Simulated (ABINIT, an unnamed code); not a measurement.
SrGaSiH (P3m1), treated twice.

It takes space group P3m1 (No. 156, trigonal). The conventional cell has a = 4.188 Å, b = 4.188 Å, c = 5.003 Å, α = 90.00°, β = 90.00°, γ = 120.00°. Sr has 3 H at 2.47 Å and 3 Si at 3.28 Å and 3 Ga at 3.31 Å nearest. Nearest to Ga lie 1 H at 1.77 Å and 3 Si at 2.47 Å. Nearest to Si lie 3 Ga at 2.47 Å and 3 Sr at 3.28 Å and 3 H at 3.33 Å. Nearest to H lie 1 Ga at 1.77 Å and 3 Sr at 2.47 Å. Farther neighbours are not listed.

```cif
data_structure
_symmetry_space_group_name_H-M 'P 1'
_symmetry_Int_Tables_number 1
_cell_length_a 4.1881
_cell_length_b 4.1881
_cell_length_c 5.0025
_cell_angle_alpha 90.000
_cell_angle_beta 90.000
_cell_angle_gamma 120.000
_cell_volume 75.99
loop_
_atom_site_label
_atom_site_type_symbol
_atom_site_fract_x
_atom_site_fract_y
_atom_site_fract_z
_atom_site_occupancy
Sr1 Sr 0.00000 0.00000 0.00000 1
Ga2 Ga 0.66667 0.33333 0.54940 1
Si3 Si 0.33333 0.66667 0.44440 1
H4 H 0.66667 0.33333 0.90310 1
```

The cell and positions come from the Crystallography Open Database and are kept as given unless a step says otherwise.

The first (ABINIT, G0W0 on LDA, norm-conserving files, 3×3×2 mesh, 68 bands, screening to 114.3 eV, Godby-Needs plasmon pole) moved the gap on the mesh from 0.67 eV to 1.30 eV.

Question: What gap does the second give (unnamed code, G0W0 on LDA, norm-conserving files, 3×3×2 mesh, 68 bands, screening to 114.29 eV, Godby-Needs plasmon pole)?

1.28 eV, that is −0.02 eV from the first. The unnamed code solves the quasiparticle equation, where the first program linearises it; linearised, the unnamed code gives 1.277 eV. The starting gaps are 0.667 eV and 0.663 eV, so the corrections differ by −0.019 eV. No run here separates the causes.

In the G0W0 run levels were corrected at 3 k points alone, so a gap called «on the mesh» is the least over those, and an edge elsewhere would be missed.

A denser mesh or path gives a starting gap of 0.32 eV: the GW mesh misses a band edge, so its gaps are not the fundamental one.

Measured cost of this study's runs, whether or not they are used above (LDA, SrGaSiH, 4 atoms), on shared hosts:

| program | run | k-mesh | cutoff | bands | empty bands | screening cutoff | frequencies | hardware | wall time |
| --- | --- | --- | --- | --- | --- | --- | --- | --- | --- |
| unnamed code | G0W0 | 3×3×2 | 1224.5 eV | – | 50 | 114.3 eV | plasmon pole | 4 threads of Arm Neoverse V1 | 8.4 s |

Each time is that of one step. Some steps read the files of earlier runs, which need not all be listed here.

[Paths, hosts, dates, memory and timing lines, banners, echoed tables and standing remarks are left out of the program output.]

[Logs are printed without paths, hosts, clocks, repeated set-up lines and the standing remarks that a program may print on its own settings, such as how far it seeks lower states.]

[Runs of the session that timed out or met a known fault of the program may be left out.]

[Hosts, paths, dates, database ids (printed as entryN), source tags and the programs' standing remarks are cut or masked in the printed files.]

[G0W0 gaps are taken among the corrected bands and points alone; a level outside them can change the order at an edge.]

[Where the unnamed code stands beside ABINIT at settings called matched, ABINIT's density can come from a denser mesh and the files from another edition; pairs whose starting gaps differed by over 0.03 eV were left out, so agreement reads better than it is.]
